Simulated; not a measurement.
# The complex V_Mg-Te_S in MgSc2S4 (Fd-3m) at charge +1, part 2 of 2

One charge state (+1) of a complex in MgSc2S4 (Fd-3m), run in a cell of 56 host atoms with 1 site emptied and Te put on another atom's site.

Plane-wave PAW DFT, PBEsol; relaxation and single points of a defect supercell at fixed charge in a uniform background.

So far. Step 2 (Relaxing the atoms, PBEsol): Among the atoms that came to bonding distance: S53–Te25 2.43 Å (from 3.98).

## 3. Levels and charges at this geometry

Level of this step: plane-wave PAW DFT, PBEsol; single point of a charged defect supercell on the structure relaxed with PBEsol.

Defect states can disperse in a cell of this size, so the energy is taken again at a 2×2×2 shifted mesh, on the relaxed structure. This run also reports how far each state near the gap is spread, and the spin density at the nuclei.

The sampling is now a 2×2×2 shifted mesh.

qp1_M1.point/input.yaml reads:

```yaml
crystal:
  checkpoint: "../qp1_M1.relax.run"
  host: checkpoint
total_charge: 1
basis:
  ecutwfc: 420
  xc_grid: 2
hamiltonian:
  xc: pbesol
kpoints:
  mp_grid: { grid: [2, 2, 2], shift: [0.5, 0.5, 0.5] }
magnetization:
  spin_polarized: true
  initial_magnetization: 1
  spin_locking: { lock_magnetization: hard }
scf:
  occupations: { method: fermi_dirac, width: 0.01 }
  max_iter: 80
output:
  forces: true
  eigenvalues: true
  charged_corrections:
    epsilon: 6.61
    static_epsilon: 15.67
    defect_position: [0.316541, 0.683459, 0.683459]
  eigenstates: { localisation: true }
  populations: true
  efg: {}
checkpoint:
  read: "../qp1_M1.relax.run"
  write: "../qp1_M1.point.run"
  compress: false
  write_wavefunctions: false
  write_every: 100000
```

Run with:

```
$ dft run input.yaml --threads 4 --pin off --max-ram 14131MiB --backend cpu --events-out ev --progress --plain --runs-dir out
```

Numbers of over 12 decimals in the logs are rounded to 6 here.

The log of the run:

```text
[...]
crystal.checkpoint: the structure is that of <dir>, a `relax` run, at its step 26: its result, under pbesol at a charge of 1 e; 55 atoms read, 0 with a starting moment; crystal.structure_sha256 for this input is
Te: output.efg is read without spin–orbit coupling, which moves field gradients at and beside such atoms by some per cent and up to a factor of two; PAW files take it under magnetization.noncollinear and magnetization.spin_orbit
[...]
Crystal: 55 atoms, lattice volume = 1184.527 Å³
Basis set: ecut = 420 eV, 23031 PW (Γ), exchange–correlation on 144×144×144 points (8 copies of the dense FFT grid, shifted against one another)
Bands: 279, of which v1, the nominal top of the filled ones, is band 224 counted from 1 (223 counted from 0)
Symmetry: 1 space group operations
[...]
k-points: 4 of 8 (time reversal used)
[...]
Stability of the state it starts from, as read at its close in the collinear treatment: not read negative (Ritz values of 1 − χ₀K, real part plus size of imaginary part, from 1.1 to 1.7, by its mixing steps under no symmetry); [...]
Starting moments: Σ|m| = 1 μB on 55 of 55 sites; this step starts from the density that it was given
[...]
iter 1 solved again at ethr=9.85e-7 eV; its pass at ethr=3.10e-3 eV (dr2=4.40e-3 eV) is discarded
[...]
SCF iter   7: F=-81602.500590 eV  HF=-81602.500590 eV  |F-HF|=2.88e-9  |Δ(HF+E_count)|=   5.05e-8  Δρ=5.47e-7 (↑5.47e-7 ↓5.39e-7)  dr2=2.47e-8  dr2_m=1.01e-10  M=1.000 μB ∫|m|=1.051 μB  ethr=2.24e-11  ⟨swp⟩=8.0  Hψ=7435  notcnv=0
SCF 1 converged in 7 iterations: F = -81602.500590 eV  dr2 = 2.47e-8
[...]
SCF converged after 7 iterations
[...]
Magnetization: 1.0000 μB (224.0000 up, 223.0000 down)
Absolute magnetization: 1.0534 μB (∫|ρ↑−ρ↓|, with the PAW one-centre terms)
[...]
Per-site moments (μB) at R_I (Å): [(0.000236894, 1.000340), (0.000735796, 1.006066), (0.000225225, 0.999237), [... 52 left out ...]
Free energy (F): -81602.500590 eV
[...]
Internal energy: -81602.500590 eV  (E = F + TS)
E sigma→0 (E₀):  -81602.500590 eV
Fermi energy:    6.920594 (↑ 7.116576, ↓ 6.688366) eV
[...]
--- Forces (eV/Å), atoms counted from 1 ---
  atom   1  Mg    -0.00273799    -0.00502174    -0.00381544
  atom   2  Mg    -0.00566461    -0.00964507    -0.00290559
  [... 8 atoms left out ...]
  atom  11  Sc     0.03104839    -0.00760850    -0.01065517
  atom  12  Sc     0.03261391     0.01088454     0.01528505
  [... 4 atoms left out ...]
  atom  17  Sc     0.00837665    -0.00141196     0.00626120
  [... 7 atoms left out ...]
  atom  25  Te    -0.02156787     0.00693058     0.01555459
  [... 11 atoms left out ...]
  atom  37  S     -0.00962494     0.03834045     0.01672997
  [... 3 atoms left out ...]
  atom  41  S      0.00867987    -0.00636897    -0.00315048
  [... 2 atoms left out ...]
  atom  44  S     -0.01109982    -0.00180469    -0.02637382
  [... 2 atoms left out ...]
  atom  47  S     -0.01141475     0.00787397     0.00546667
  [... 3 atoms left out ...]
  atom  51  S     -0.01657766     0.00704039    -0.00203585
  [... 1 atom left out ...]
  atom  53  S      0.00663957     0.01318365     0.02520652
  [... 2 atoms left out ...]
  max |Σ_I F_I| component: 4.73e-5 eV/Å
--- PAW observables at the nuclei: V_zz in 10²¹ V/m², potentials from the cell's mean, atoms counted from 1 ---
  [... 20 lines on atoms farther from the defect left out ...]
  atom  11  Sc V_zz =    +4.757042   η = 0.1139   by run symmetry: allowed
            electrostatic potential = -2365.736375 V   contact ρ = 48427.724831 e/Å³   contact ρ_s (e/Å³): all electrons +0.002713, valence +0.005198
  atom  12  Sc V_zz =    +4.072666   η = 0.1034   by run symmetry: allowed
[...]
atom  17  Sc V_zz =    +3.599951   η = 0.1382   by run symmetry: allowed
[...]
atom  25  Te V_zz =   -94.721169   η = 0.7337   by run symmetry: allowed
[...]
atom  37  S  V_zz =    +9.112689   η = 0.1177   by run symmetry: allowed
[...]
atom  41  S  V_zz =    +0.583076   η = 0.3851   by run symmetry: allowed
[...]
atom  44  S  V_zz =    +2.225702   η = 0.7622   by run symmetry: allowed
[...]
atom  47  S  V_zz =    +1.689174   η = 0.2777   by run symmetry: allowed
[...]
atom  51  S  V_zz =    +1.581266   η = 0.4559   by run symmetry: allowed
[...]
atom  53  S  V_zz =   +16.797807   η = 0.0638   by run symmetry: allowed
[...]
--- Charged-cell corrections in eV (Makov–Payne, q = +1.000 e, ε = 6.610 of the electrons, 15.670 with the ions) ---
[...]
E_corr1          = +0.292086  (monopole, q²α_M/2εL)
  F Makov-Payne    = n/a  (the rows are of the electrons' constant alone; dft place-levels tells what screens the charge)
[...]
--- Band table (eV; the first three rows and the last of 8) ---
[...]
[... further k-points left out ...]
--- Löwdin populations: 55 sites ---
  site symbol       q [e]    m [muB]
     0     Mg      8.5504     0.0002
     1     Mg      8.5587     0.0008
  [... 8 atoms left out ...]
    10     Sc     10.1670     0.0061
    11     Sc     10.1953     0.0055
  [... 4 atoms left out ...]
    16     Sc     10.1970     0.0552
  [... 7 atoms left out ...]
    24     Te     15.7786     0.4405
  [... 11 atoms left out ...]
    36      S      6.4143     0.1495
  [... 3 atoms left out ...]
    40      S      6.4541     0.0064
  [... 2 atoms left out ...]
    43      S      6.6544     0.0034
  [... 2 atoms left out ...]
    46      S      6.6763     0.0002
  [... 3 atoms left out ...]
    50      S      6.6908     0.0021
  [... 1 atom left out ...]
    52      S      6.3514     0.0212
  [... 2 atoms left out ...]
  spilling = 0.004893 (of n_electrons = 447.000000)
```

Wall time 6.8 min (4 threads of AMD EPYC 7571, shared host); peak memory 6.4 GiB.

Under PBEsol at a 2×2×2 shifted mesh the largest force component on this structure is 0.04 eV/Å.

From eigenstates.tsv, first k-point; energies on the run's zero. The participation number counts the atoms that a state is spread over, of 55; bands count from 0.

| spin | band | energy (eV) | occupation | participation | largest share on | share |
| --- | --- | --- | --- | --- | --- | --- |
| down | 217 | 5.396 | 1.00 | 29.8 | S41 | 0.09 |
| down | 218 | 5.446 | 1.00 | 25.1 | S30 | 0.08 |
| down | 219 | 5.483 | 1.00 | 24.8 | S29 | 0.08 |
| down | 220 | 5.729 | 1.00 | 27.8 | S31 | 0.09 |
| down | 221 | 5.747 | 1.00 | 25.1 | S41 | 0.09 |
| down | 222 | 6.293 | 1.00 | 4.0 | Te25 | 0.49 |
| down | 223 | 7.109 | 0.00 | 6.7 | Te25 | 0.34 |
| down | 224 | 7.562 | 0.00 | 10.7 | Te25 | 0.22 |
| down | 225 | 7.898 | 0.00 | 29.8 | Sc11 | 0.07 |
| down | 226 | 7.951 | 0.00 | 30.4 | Sc14 | 0.07 |
| down | 227 | 7.984 | 0.00 | 29.9 | Sc18 | 0.07 |
| up | 218 | 5.436 | 1.00 | 25.1 | S30 | 0.08 |
| up | 219 | 5.476 | 1.00 | 24.6 | S29 | 0.08 |
| up | 220 | 5.719 | 1.00 | 27.4 | S31 | 0.09 |
| up | 221 | 5.739 | 1.00 | 25.2 | S41 | 0.09 |
| up | 222 | 6.184 | 1.00 | 4.2 | Te25 | 0.47 |
| up | 223 | 6.770 | 1.00 | 6.3 | Te25 | 0.34 |
| up | 224 | 7.493 | 0.00 | 9.5 | Te25 | 0.25 |
| up | 225 | 7.883 | 0.00 | 29.4 | Sc11 | 0.07 |
| up | 226 | 7.935 | 0.00 | 31.0 | Sc14 | 0.07 |
| up | 227 | 7.969 | 0.00 | 30.2 | Sc18 | 0.07 |
| up | 228 | 8.075 | 0.00 | 29.7 | Sc11 | 0.06 |

Under PBEsol at the first k-point of a 2×2×2 shifted mesh, the highest filled state is spin up, spread over 6 of 55 atoms, and the lowest empty one, 0.34 eV above it, is spin down, spread over 7 of 55 atoms.

Löwdin populations of the atoms near the centre, and their excess over far atoms of the same element, which can also hold differences between inequivalent host sites (the log counts sites from 0):

| atom | distance from the centre (Å) | electrons | excess |
| --- | --- | --- | --- |
| Te25 | 1.02 | 15.779 | - |
| S53 | 2.98 | 6.351 | -0.338 |
| S37 | 3.04 | 6.414 | -0.275 |
| S41 | 3.06 | 6.454 | -0.235 |
| Sc17 | 3.61 | 10.197 | 0.029 |
| Sc11 | 3.63 | 10.167 | -0.001 |
| Sc12 | 3.75 | 10.195 | 0.027 |
| S47 | 3.89 | 6.676 | -0.013 |

The largest moments in the atoms' spheres: Te25 0.17, S37 0.11, S49 0.04, Sc9 0.04, Sc19 0.02, Sc17 0.02 μB.

Contact couplings A = (2/3) μ0 ge μB gN μN ρs / (2S h), for each element's most abundant magnetic isotope:

| atom | isotope | distance from the centre (Å) | contact spin density (e/Å³) | A (MHz) |
| --- | --- | --- | --- | --- |
| Te25 | 125Te | 1.02 | 4.06 | -854.8 |
| S37 | 33S | 3.04 | 1.63 | 82.8 |
| Sc9 | 45Sc | 5.01 | 0.0870 | 14.0 |
| S49 | 33S | 4.03 | 0.189 | 9.6 |
| S53 | 33S | 2.98 | 0.160 | 8.1 |
| Sc21 | 45Sc | 4.48 | 0.0399 | 6.4 |
| Sc17 | 45Sc | 3.61 | 0.0281 | 4.5 |
| S41 | 33S | 3.06 | 0.0853 | 4.3 |
| Sc19 | 45Sc | 5.11 | -0.0206 | -3.3 |
| Sc20 | 45Sc | 4.41 | -0.0198 | -3.2 |

From the caveats of place-levels on the PBEsol run of this state at a 2×2×2 shifted mesh, each cut to its opening words:

- charge +1 (1 μB): it parts from the run at its places by a charge that spreads by about 2.6 Å along one vector (1.8 Å or more is wide), by its potential at epsilon 6.61, taken [...]
- charge +1 (1 μB): its alignment with the host at atomic sites is doubtful: the mean over the far sites moves by +0.0819 eV from their farther parts to their nearer, more than [...]
- charge +1 (1 μB): the far atoms show a dipole or second moment of the defect's charge, for which the correction takes or leaves out 0.054 eV: further moments aren't read, and [...]
- charge +1 (1 μB): its displacements don't fall off away from the defect: farther atoms stand 0.035 Å off the host's places

## 4. Results

```json
{
 "charge": "+1",
 "total moment": "1.00 μB, locked in the input",
 "energy gained in the first finished relaxation of this state as set up": "2.55 eV, from the randomly displaced start",
 "largest displacement from the ideal sites": "1.80 Å",
 "atoms nearest to the centre": "Te 1.02, S 2.98, S 3.04, S 3.06, Sc 3.61, Sc 3.63 Å",
 "correction by place-levels, image charge and alignment (PBEsol)": "0.11 eV",
 "highest filled state at the first k-point": "spin up, spread over 6 of 55 atoms",
 "lowest empty state at the first k-point": "0.34 eV above it, spin down, spread over 7 of 55 atoms",
 "largest contact hyperfine coupling": "-855 MHz (125Te, Te25)"
}
```

What this shows: At charge +1 the cell relaxes by 2.55 eV from its start (a figure that depends in part on that start) in its first finished relaxation; after the last one (PBEsol) atoms stand up to 1.80 Å from the ideal sites; at the first k-point the highest filled state is spread over 6 of 55 atoms and the lowest empty one lies 0.34 eV above it. place-levels (PBEsol) holds charge +1 at 1 μB, and puts (+1/0) at 0.56 eV (no change of the lowest state) above the valence top, with a gap of 1.46 eV. The energy fell by 2.554 eV from the randomly displaced start; against the sites as typed, Te25 ends farthest off, by 1.80 Å, once the mean shift is taken out. Against a neutral run at the same places, place-levels reads the difference in charge as wide (2.56 Å where it is widest against the cell, wide from 1.83 Å); the carrier so read can be that of either run. Limits: PBEsol makes the gap too small and tends to spread out bound carriers; spin–orbit coupling, which can matter with heavy atoms, is left out.

[Logs are printed without paths, hosts, clocks, repeated set-up lines and the standing remarks that a program may print on its own settings, such as how far it seeks lower states.]

[Hosts, paths, dates, database ids (printed as entryN), source tags and the programs' standing remarks are cut or masked in the printed files.]

[A defect's name tells the site on which it was built; relaxed atoms can leave that site.]

[For some hosts the program warned that the k-mesh of the response run may be too coarse for force constants and the static dielectric constant; such warnings are not shown here.]
